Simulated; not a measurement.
**The antisite P_B in BP (F-43m) at charge +1**

Wanted: the geometry of P_B at charge +1 in BP (F-43m), and the states that it brings. We take a cell of 64 host atoms with 1 B taken out and 1 P put in.

Calculated with an electronic-structure code; plane-wave PAW DFT, LDA; relaxation and single points of a defect supercell at fixed charge in a uniform background.

**1. The structure**

The cell holds 64 atoms: 31 B and 33 P. Its edges and angles: a = 8.982 Å, b = 8.982 Å, c = 8.982 Å, α = 90.0°, β = 90.0°, γ = 90.0°. It derives from BP (space group F-43m). Nearest the centre at fractional (0.500, 0.500, 0.500): P57 at 0.00 Å, P31 at 1.94 Å, P53 at 1.94 Å, P8 at 1.94 Å, P46 at 1.94 Å, B50 at 3.18 Å, B28 at 3.18 Å, B12 at 3.18 Å. The cell carries charge +1.

Known beforehand: the electronic dielectric constant, 9.31, and the static one, 9.42, computed on the host (DFPT, PBEsol, on the r2SCAN cell), and a cell off the functional's own equilibrium shifts the ionic part.

The cell's shortest repeat is 9.0 Å.

The total moment is held at 1 μB.

**2. Relaxing the atoms, LDA**

Each atom starts 0.05 Å or so off its site in a random direction: a symmetric start keeps its symmetry, and would miss off-centre moves and Jahn–Teller distortions. Forces are taken at the zone centre alone. The cell holds 1 electron fewer than the neutral one, with a uniform background that keeps it neutral on the whole. The electron count is odd, so at least one spin is unpaired; this run locks the moment at 1 μB.

File qp1_M1.relax_smeared/input.yaml:

```yaml
crystal:
  lattice:
    - [8.98158614, 0.0, 0.0]
    - [0.0, 0.0, -8.98158614]
    - [0.0, 8.98158614, 0.0]
  atoms:
    - { symbol: B, position: [0.0, 0.0, 0.0] }
    - { symbol: B, position: [0.0, 0.25, 0.25] }
    - { symbol: B, position: [0.25, 0.0, 0.25] }
    - { symbol: B, position: [0.25, 0.25, 0.0] }
    - { symbol: P, position: [0.125, 0.125, 0.375] }
    - { symbol: P, position: [0.125, 0.375, 0.125] }
    - { symbol: P, position: [0.375, 0.125, 0.125] }
    - { symbol: P, position: [0.375, 0.375, 0.375] }
    - { symbol: B, position: [0.0, 0.0, 0.5] }
    - { symbol: B, position: [0.0, 0.25, 0.75] }
    - { symbol: B, position: [0.25, 0.0, 0.75] }
    - { symbol: B, position: [0.25, 0.25, 0.5] }
    - { symbol: P, position: [0.125, 0.125, 0.875] }
    - { symbol: P, position: [0.125, 0.375, 0.625] }
    - { symbol: P, position: [0.375, 0.125, 0.625] }
    - { symbol: P, position: [0.375, 0.375, 0.875] }
    - { symbol: B, position: [0.0, 0.5, 0.0] }
    - { symbol: B, position: [0.0, 0.75, 0.25] }
    - { symbol: B, position: [0.25, 0.5, 0.25] }
    - { symbol: B, position: [0.25, 0.75, 0.0] }
    - { symbol: P, position: [0.125, 0.625, 0.375] }
    - { symbol: P, position: [0.125, 0.875, 0.125] }
    - { symbol: P, position: [0.375, 0.625, 0.125] }
    - { symbol: P, position: [0.375, 0.875, 0.375] }
    - { symbol: B, position: [0.0, 0.5, 0.5] }
    - { symbol: B, position: [0.0, 0.75, 0.75] }
    - { symbol: B, position: [0.25, 0.5, 0.75] }
    - { symbol: B, position: [0.25, 0.75, 0.5] }
    - { symbol: P, position: [0.125, 0.625, 0.875] }
    - { symbol: P, position: [0.125, 0.875, 0.625] }
    - { symbol: P, position: [0.375, 0.625, 0.625] }
    - { symbol: P, position: [0.375, 0.875, 0.875] }
    - { symbol: B, position: [0.5, 0.0, 0.0] }
    - { symbol: B, position: [0.5, 0.25, 0.25] }
    - { symbol: B, position: [0.75, 0.0, 0.25] }
    - { symbol: B, position: [0.75, 0.25, 0.0] }
    - { symbol: P, position: [0.625, 0.125, 0.375] }
    - { symbol: P, position: [0.625, 0.375, 0.125] }
    - { symbol: P, position: [0.875, 0.125, 0.125] }
    - { symbol: P, position: [0.875, 0.375, 0.375] }
    - { symbol: B, position: [0.5, 0.0, 0.5] }
    - { symbol: B, position: [0.5, 0.25, 0.75] }
    - { symbol: B, position: [0.75, 0.0, 0.75] }
    - { symbol: B, position: [0.75, 0.25, 0.5] }
    - { symbol: P, position: [0.625, 0.125, 0.875] }
    - { symbol: P, position: [0.625, 0.375, 0.625] }
    - { symbol: P, position: [0.875, 0.125, 0.625] }
    - { symbol: P, position: [0.875, 0.375, 0.875] }
    - { symbol: B, position: [0.5, 0.5, 0.0] }
    - { symbol: B, position: [0.5, 0.75, 0.25] }
    - { symbol: B, position: [0.75, 0.5, 0.25] }
    - { symbol: B, position: [0.75, 0.75, 0.0] }
    - { symbol: P, position: [0.625, 0.625, 0.375] }
    - { symbol: P, position: [0.625, 0.875, 0.125] }
    - { symbol: P, position: [0.875, 0.625, 0.125] }
    - { symbol: P, position: [0.875, 0.875, 0.375] }
    - { symbol: P, position: [0.5, 0.5, 0.5] }
    - { symbol: B, position: [0.5, 0.75, 0.75] }
    - { symbol: B, position: [0.75, 0.5, 0.75] }
    - { symbol: B, position: [0.75, 0.75, 0.5] }
    - { symbol: P, position: [0.625, 0.625, 0.875] }
    - { symbol: P, position: [0.625, 0.875, 0.625] }
    - { symbol: P, position: [0.875, 0.625, 0.625] }
    - { symbol: P, position: [0.875, 0.875, 0.875] }
  host:
    repeats: [2, 2, 2]
    atoms:
      - { symbol: B, position: [0.0, 0.0, 0.0] }
      - { symbol: B, position: [0.0, 0.5, 0.5] }
      # ... 6 more atoms of the perfect host
total_charge: 1
basis:
  ecutwfc: 420
  xc_grid: 2
hamiltonian:
  xc: lda
kpoints:
  mp_grid: { grid: [1, 1, 1] }
magnetization:
  spin_polarized: true
  initial_magnetization: 1
  spin_locking: { lock_magnetization: hard }
scf:
  occupations: { method: fermi_dirac, width: 0.01 }
  max_iter: 100
output:
  forces: true
  charged_corrections:
    epsilon: 9.31
    static_epsilon: 9.42
    defect_position: [0.5, 0.5, 0.5]
relax:
  f_tol: 0.01
  max_steps: 80
  random_displacement: { amplitude: 0.05, seed: 1361 }
checkpoint:
  write: "../qp1_M1.relax_smeared.run"
  compress: false
  write_wavefunctions: true
  write_every: 100000
```

On the command line:

```console
$ dft run input.yaml --threads 4 --pin off --max-ram 9420MiB --backend cpu --events-out ev --progress --plain --runs-dir out
```

Numbers of over 12 decimals in the logs are rounded to 6 here.

The log of the run:

```text
[... repeated set-up lines and file paths are left out, and long positions are rounded to six places ...]
Engine: dft, aarch64-unknown-linux-gnu
Pseudopotentials: kind: paw
Pseudopotential: B, paw, valence charge 3, recommended cutoff 420 eV (normal), B.paw
Pseudopotential: P, paw, valence charge 5, recommended cutoff 420 eV (normal), P.paw
Functional definition: SPW92
  exchange = slater_x
  correlation = pw_c
Crystal: 64 atoms, lattice volume = 724.535 Å³
Basis set: ecut = 420 eV, 14147 PW (Γ), exchange–correlation on 128×128×128 points (8 copies of the dense FFT grid, shifted against one another)
Bands: 193, of which v1, the nominal top of the filled ones, is band 129 counted from 1 (128 counted from 0)
Symmetry: 1 space group operations
k-points: 1
Non-local potential: B, projectors of the file, l = 0: 2, l = 1: 2, l = 2: 1
Non-local potential: P, projectors of the file, l = 0: 2, l = 1: 2, l = 2: 2
PAW form: soft (Blöchl's): semilocal exchange-correlation on the pseudo side does not see the compensation charge
PAW frozen core: B, regenerated for the run's functional, and the local potential with it (the file was generated under x = pbe(κ = 0.804, μ = 0.219515), c = pbe(β = 0.066725))
PAW frozen core: P, regenerated for the run's functional, and the local potential with it (the file was generated under x = pbe(κ = 0.804, μ = 0.219515), c = pbe(β = 0.066725))
PAW one-centre angular grid: B, 110 points (default); XC on 64 Gauss nodes
PAW one-centre angular grid: P, 110 points (default); XC on 64 Gauss nodes
Initial density: superposition of atomic densities (chi_scale 0.1, normalization cell)
Starting moments: Σ|m| = 1 μB on 64 of 64 sites
Initial wavefunctions: pseudopotential atomic-orbital guess
Functional: x = slater, c = lda
SCF iter   1: F=—  HF=-28654.293386 eV  |F-HF|=—  |Δ(HF+E_count)|=         —  Δρ=4.97e-2 (↑4.92e-2 ↓4.97e-2)  dr2=8.05e1  dr2_m=4.14e-3  M=1.000 μB ∫|m|=1.000 μB  β_m=0.30  ethr=3.10e-3  ⟨swp⟩=8.0  Hψ=1970  notcnv=0  defer=62
preconditioner: auto → Kerker (q_TF=auto, 2.295 Å⁻¹)  [metal: Δε(μ)=0.003 eV  Ē_g=11.133 eV  σ=0.010 eV  W_gap=0.07  n_scr=146 (ndim 8)  ℏωp=22.1 eV  f_vac=0.000  D(μ)=52.10/eV (n_scr^D=586)]
spin=Collinear: Kerker preconditioning applied to the charge; magnetization (m = ρ↑ − ρ↓) channel mixes plain (no charge-response kernel on spin).
SCF iter   2: F=—  HF=-28639.582160 eV  |F-HF|=—  |Δ(HF+E_count)|=    1.47e1  Δρ=3.48e-2 (↑3.44e-2 ↓3.48e-2)  dr2=3.93e1  dr2_m=3.29e-3  M=1.000 μB ∫|m|=1.001 μB  β_m=0.62  ethr=3.10e-3  ⟨swp⟩=2.0  Hψ=628  notcnv=0  defer=112
SCF iter   3: F=—  HF=-28625.628539 eV  |F-HF|=—  |Δ(HF+E_count)|=    1.40e1  Δρ=5.68e-3 (↑5.56e-3 ↓5.68e-3)  dr2=1.33e0  dr2_m=1.35e-3  M=1.000 μB ∫|m|=1.045 μB  β_m=0.79  ethr=3.10e-3  ⟨swp⟩=3.5  Hψ=563  notcnv=0  defer=112
SCF iter   4: F=—  HF=-28625.263589 eV  |F-HF|=—  |Δ(HF+E_count)|=   3.65e-1  Δρ=1.43e-3 (↑1.43e-3 ↓1.30e-3)  dr2=5.86e-2  dr2_m=7.28e-4  M=1.000 μB ∫|m|=1.022 μB  β_m=0.90  ethr=5.19e-4  ⟨swp⟩=4.0  Hψ=769  notcnv=0  defer=112
SCF iter   5: F=—  HF=-28625.260879 eV  |F-HF|=—  |Δ(HF+E_count)|=   2.71e-3  Δρ=2.29e-4 (↑2.29e-4 ↓2.29e-4)  dr2=3.88e-3  dr2_m=1.85e-5  M=1.000 μB ∫|m|=1.021 μB  β_m=0.95  ethr=2.28e-5  ⟨swp⟩=3.0  Hψ=515  notcnv=0  defer=112
SCF iter   6: F=—  HF=-28625.260460 eV  |F-HF|=—  |Δ(HF+E_count)|=   4.19e-4  Δρ=7.38e-5 (↑7.38e-5 ↓6.56e-5)  dr2=9.18e-4  dr2_m=3.24e-6  M=1.000 μB ∫|m|=1.022 μB  β_m=0.97  ethr=1.51e-6  ⟨swp⟩=3.0  Hψ=381  notcnv=0  defer=112
SCF iter   7: F=—  HF=-28625.261003 eV  |F-HF|=—  |Δ(HF+E_count)|=   5.43e-4  Δρ=3.21e-5 (↑3.21e-5 ↓3.16e-5)  dr2=1.42e-4  dr2_m=1.27e-7  M=1.000 μB ∫|m|=1.022 μB  β_m=0.99  ethr=3.57e-7  ⟨swp⟩=2.0  Hψ=443  notcnv=0  defer=112
SCF iter   8: F=—  HF=-28625.260976 eV  |F-HF|=—  |Δ(HF+E_count)|=   2.75e-5  Δρ=2.07e-5 (↑2.07e-5 ↓9.33e-6)  dr2=1.10e-5  dr2_m=6.73e-7  M=1.000 μB ∫|m|=1.022 μB  β_m=0.99  ethr=5.52e-8  ⟨swp⟩=2.0  Hψ=515  notcnv=0  defer=112
SCF iter   9: F=—  HF=-28625.260974 eV  |F-HF|=—  |Δ(HF+E_count)|=   1.30e-6  Δρ=7.37e-6 (↑7.37e-6 ↓2.81e-6)  dr2=1.32e-6  dr2_m=7.54e-8  M=1.000 μB ∫|m|=1.022 μB  β_m=1.00  ethr=9.73e-10  ⟨swp⟩=5.0  Hψ=1101  notcnv=0
SCF iter  10: F=—  HF=-28625.260974 eV  |F-HF|=—  |Δ(HF+E_count)|=   2.11e-7  Δρ=2.60e-6 (↑2.60e-6 ↓1.29e-6)  dr2=9.91e-8  dr2_m=1.33e-8  M=1.000 μB ∫|m|=1.022 μB  β_m=1.00  ethr=5.13e-10  ⟨swp⟩=3.5  Hψ=912  notcnv=0
SCF iter  11: F=-28625.260974 eV  HF=-28625.260974 eV  |F-HF|=1.93e-8  |Δ(HF+E_count)|=  4.00e-10  Δρ=6.85e-7 (↑6.85e-7 ↓4.42e-7)  dr2=2.51e-8  dr2_m=5.47e-10  M=1.000 μB ∫|m|=1.022 μB  ethr=3.86e-11  ⟨swp⟩=2.5  Hψ=654  notcnv=0
SCF 1 converged in 11 iterations: F = -28625.260974 eV  dr2 = 2.51e-8
  greatest PAW one-centre occupation: 0.792 electrons in one spin orbital (limit 2), on the P atom at site 56 (counted from 0), in its partial waves of l = 0
relax step   1: F+E_penalty+E_count = -28625.26097402 eV  Δ(F+E_penalty+E_count) = +0.000e0 eV  max|allowed force component| = 3.713e0 eV/Å  Δτ_max = 0.0000 Å  (11 SCF iters, dr2 threshold 2.50e-6 eV, accepted)
[... the SCF cycles and remarks between the steps are left out from here to the last step ...]
relax step   2: F+E_penalty+E_count = -28628.48375754 eV  Δ(F+E_penalty+E_count) = -3.223e0 eV  max|allowed force component| = 1.142e0 eV/Å  Δτ_max = 0.1880 Å  (6 SCF iters, dr2 threshold 1.00e-4 eV, accepted)
relax step   3: F+E_penalty+E_count = -28629.07879329 eV  Δ(F+E_penalty+E_count) = -5.950e-1 eV  max|allowed force component| = 3.003e-1 eV/Å  Δτ_max = 0.0604 Å  (5 SCF iters, dr2 threshold 8.16e-5 eV, accepted)
relax step   4: F+E_penalty+E_count = -28629.09098747 eV  Δ(F+E_penalty+E_count) = -1.219e-2 eV  max|allowed force component| = 2.087e-2 eV/Å  Δτ_max = 0.0277 Å  (5 SCF iters, dr2 threshold 6.23e-6 eV, accepted)
SCF iter   1: F=—  HF=-28629.090436 eV  |F-HF|=—  |Δ(HF+E_count)|=         —  Δρ=5.77e-5 (↑5.65e-5 ↓5.77e-5)  dr2=6.72e-5  dr2_m=4.14e-7  M=1.000 μB ∫|m|=1.060 μB  β_m=0.30  ethr=2.63e-7  ⟨swp⟩=5.0  Hψ=900  notcnv=0  defer=118
SCF iter   2: F=—  HF=-28629.091132 eV  |F-HF|=—  |Δ(HF+E_count)|=   6.97e-4  Δρ=4.12e-5 (↑4.02e-5 ↓4.12e-5)  dr2=3.14e-5  dr2_m=2.16e-7  M=1.000 μB ∫|m|=1.060 μB  β_m=0.64  ethr=2.61e-8  ⟨swp⟩=2.0  Hψ=451  notcnv=0  defer=118
SCF iter   3: F=—  HF=-28629.091124 eV  |F-HF|=—  |Δ(HF+E_count)|=   8.05e-6  Δρ=4.39e-6 (↑4.15e-6 ↓4.39e-6)  dr2=3.09e-7  dr2_m=4.06e-9  M=1.000 μB ∫|m|=1.060 μB  β_m=0.73  ethr=1.22e-8  ⟨swp⟩=2.5  Hψ=466  notcnv=0  defer=118
SCF iter   4: F=-28629.091124 eV  HF=-28629.091124 eV  |F-HF|=1.97e-9  |Δ(HF+E_count)|=   3.66e-8  Δρ=8.19e-7 (↑7.54e-7 ↓8.19e-7)  dr2=1.33e-8  dr2_m=1.52e-10  M=1.000 μB ∫|m|=1.060 μB  ethr=3.89e-11  ⟨swp⟩=4.0  Hψ=1048  notcnv=0
SCF 5 converged in 4 iterations: F = -28629.091124 eV  dr2 = 1.33e-8
relax step   5: F+E_penalty+E_count = -28629.09112394 eV  Δ(F+E_penalty+E_count) = -1.365e-4 eV  max|allowed force component| = 8.159e-4 eV/Å  Δτ_max = 0.0016 Å  (4 SCF iters, accepted)
NSCF: frozen V_eff on 1 k-points
the band table was solved once a step of the walk had ended and its energy, with any forces and stress, was formed, with the checks that follow a solve (2139 applications of the Hamiltonian). They found nothing against the state; [...]
SCF converged after 4 iterations
Magnetization: 1.0000 μB (129.0000 up, 128.0000 down)
Absolute magnetization: 1.0633 μB (∫|ρ↑−ρ↓|, with the PAW one-centre terms)
Spin contamination: 0.0005 ħ² per cell (⟨S²⟩ above its minimum at these occupations)
Per-site moments (μB) at R_I (Å): [(0.00495179, 0.802785), (0.00160097, 0.800225), (0.00160051, 0.800220), [... 61 left out ...]
Free energy (F): -28629.091124 eV
Harris-Foulkes:  -28629.091124 eV  (|F-HF|=1.97e-9)
Internal energy: -28629.091124 eV  (E = F + TS)
E sigma→0 (E₀):  -28629.091124 eV
Fermi energy:    10.264753 (↑ 10.509181, ↓ 9.987765) eV
--- Per-component energies (eV) ---
  E_band       = 786.660745
  E_kinetic    = 4004.482338
  E_local      = -2191.304584  (includes V_loc(G=0)·N_el)
  E_nonlocal   = 1525.639217
  E_hartree    = 541.694849
  E_xc         = -3066.278810
  E_vxc        = -3260.933155  (∫ρ·V_xc dr)
  E_paw        = -20076.743488  (= ΣΔE_a)
  E_vpaw       = -374.612803  (= ΣTr[D̂ρ^β])
  E_aug_tail   = -0.000011  (compensation charges beyond the density's cutoff)
  E_ewald      = -9371.874097
  E_core_change = 5.293462  (= ΣΔE_core)
  E_smearing   = -0.000000  (= −TS)
  E_closure    = -0.000000  (closes the sum)
  E_deformation_potential = 16.908533  (in the stress; not in F)
  Σ components = -28629.091124   (vs F -28629.091124, Δ=0.00e0)
--- Forces (eV/Å), atoms counted from 1 ---
  atom   1  B     -0.00004295     0.00009416    -0.00022449
  atom   2  B     -0.00005418    -0.00001850    -0.00012132
  [... 5 atoms left out ...]
  atom   8  P      0.00050326     0.00010554     0.00011280
  [... 3 atoms left out ...]
  atom  12  B      0.00006041     0.00025892     0.00016544
  [... 6 atoms left out ...]
  atom  19  B      0.00011371    -0.00021694    -0.00005536
  [... 7 atoms left out ...]
  atom  27  B     -0.00031793     0.00012944     0.00012245
  [... 3 atoms left out ...]
  atom  31  P      0.00081617    -0.00024579     0.00027873
  [... 10 atoms left out ...]
  atom  42  B     -0.00005104    -0.00006193    -0.00013626
  [... 1 atom left out ...]
  atom  44  B      0.00000773     0.00005667    -0.00026119
  [... 1 atom left out ...]
  atom  46  P     -0.00026658    -0.00018582     0.00008580
  [... 6 atoms left out ...]
  atom  53  P      0.00007660    -0.00031675     0.00047147
  [... 3 atoms left out ...]
  atom  57  P     -0.00031270     0.00027761     0.00049471
  [... 7 atoms left out ...]
  max |Σ_I F_I| component: 1.88e-5 eV/Å
--- Charged-cell corrections in eV (Makov–Payne, q = +1.000 e, ε = 9.420) ---
  F (periodic)     = -28629.091124  (uncorrected; the corrections below are reported, never added to it)
  E_corr1          = +0.241448  (monopole, q²α_M/2εL)
  F Makov-Payne    = -28628.849676  (F + E_corr1; no measured alignment; for a localised charge, not one spread in a band: unchecked)
  no potential alignment in this run, which stands beside a crystal: run the host's input off dft write-host-input, and read the two finished runs by dft place-levels (neither reads a slab, a wire or a sheet, whose cell leaves a vacuum)
--- Band table (eV) ---
  k-point 0 ↑: bands = ["-6.3232", "-5.1782", "-4.6711", "-4.6711", [... 185 left out ...] "16.1435", "16.1436", "16.2115", "16.2116"]
  k-point 0 ↓: bands = ["-6.2905", "-5.1492", "-4.6412", "-4.6411", [... 185 left out ...] "16.1607", "16.1607", "16.2272", "16.2272"]
--- Relaxed structure (5 steps of the walk, 5 accepted, 0 SCFs on fresh bases) ---
  F+E_penalty+E_count = -28629.09112394 eV   max|allowed force component| = 8.159e-4 eV/Å
  atoms:
    - { symbol: B, position: [-0.000305, 6.245108502493905e-5, -0.000733] }
    - { symbol: B, position: [-0.000459, 0.249989, 0.249190] }
    [... 5 atoms left out ...]
    - { symbol: P, position: [0.359925, 0.360297, 0.359495] }
    [... 3 atoms left out ...]
    - { symbol: B, position: [0.247011, 0.247380, 0.500515] }
    [... 6 atoms left out ...]
    - { symbol: B, position: [0.247008, 0.501314, 0.246579] }
    [... 7 atoms left out ...]
    - { symbol: B, position: [0.247010, 0.498813, 0.751953] }
    [... 3 atoms left out ...]
    - { symbol: P, position: [0.359920, 0.639832, 0.639034] }
    [... 10 atoms left out ...]
    - { symbol: B, position: [0.498447, 0.247377, 0.751953] }
    [... 1 atom left out ...]
    - { symbol: B, position: [0.752386, 0.247377, 0.498019] }
    [... 1 atom left out ...]
    - { symbol: P, position: [0.639471, 0.360295, 0.639041] }
    [... 6 atoms left out ...]
    - { symbol: P, position: [0.639468, 0.639847, 0.359496] }
    [... 3 atoms left out ...]
    - { symbol: P, position: [0.499702, 0.500070, 0.499263] }
    [... 7 atoms left out ...]
```

Elapsed: 50 s, on 4 threads of Arm Neoverse N1, shared host; peak memory 1.1 GiB.

The steps of the relaxation:

| step | energy less that of the first step (eV) | largest force component (eV/Å) |
| --- | --- | --- |
| 1 | 0.0000 | 3.7126 |
| 2 | -3.2228 | 1.1425 |
| 3 | -3.8178 | 0.3003 |
| 4 | -3.8300 | 0.0209 |
| 5 | -3.8301 | 0.0008 |

The atoms that moved most (Å, from the sites as typed, ahead of the random displacement, the mean shift of all atoms taken out):

| atom | dx | dy | dz | length |
| --- | --- | --- | --- | --- |
| P53 | 0.133 | -0.133 | -0.133 | 0.230 |
| P46 | 0.133 | 0.133 | 0.133 | 0.230 |
| P31 | -0.133 | 0.133 | -0.133 | 0.230 |
| P8 | -0.133 | -0.133 | 0.133 | 0.230 |
| B60 | 0.024 | 0.011 | -0.024 | 0.036 |
| B59 | 0.024 | 0.024 | -0.011 | 0.036 |
| B50 | -0.011 | -0.024 | -0.024 | 0.036 |
| B34 | 0.011 | -0.024 | 0.024 | 0.036 |

The largest force component ends at 0.0008 eV/Å, within the tolerance of 0.01 eV/Å. The energy fell by 3.83 eV, counted from the randomly displaced start.

Neighbours of P57 at the end:

| atom | distance (Å) |
| --- | --- |
| P53 | 2.174 |
| P31 | 2.174 |
| P8 | 2.174 |
| P46 | 2.174 |
| B58 | 3.210 |
| B51 | 3.210 |
| B60 | 3.210 |
| B50 | 3.210 |
| B28 | 3.210 |
| B44 | 3.210 |
| B19 | 3.210 |
| B34 | 3.210 |
| B59 | 3.210 |
| B12 | 3.210 |
| B42 | 3.210 |
| B27 | 3.210 |

(Continued in part 2 of 2.)

[Logs are printed without paths, hosts, clocks, repeated set-up lines and the standing remarks that a program may print on its own settings, such as how far it seeks lower states.]

[Hosts, paths, dates, database ids (printed as entryN), source tags and the programs' standing remarks are cut or masked in the printed files.]

[A defect's name tells the site on which it was built; relaxed atoms can leave that site.]

[For some hosts the program warned that the k-mesh of the response run may be too coarse for force constants and the static dielectric constant; such warnings are not shown here.]
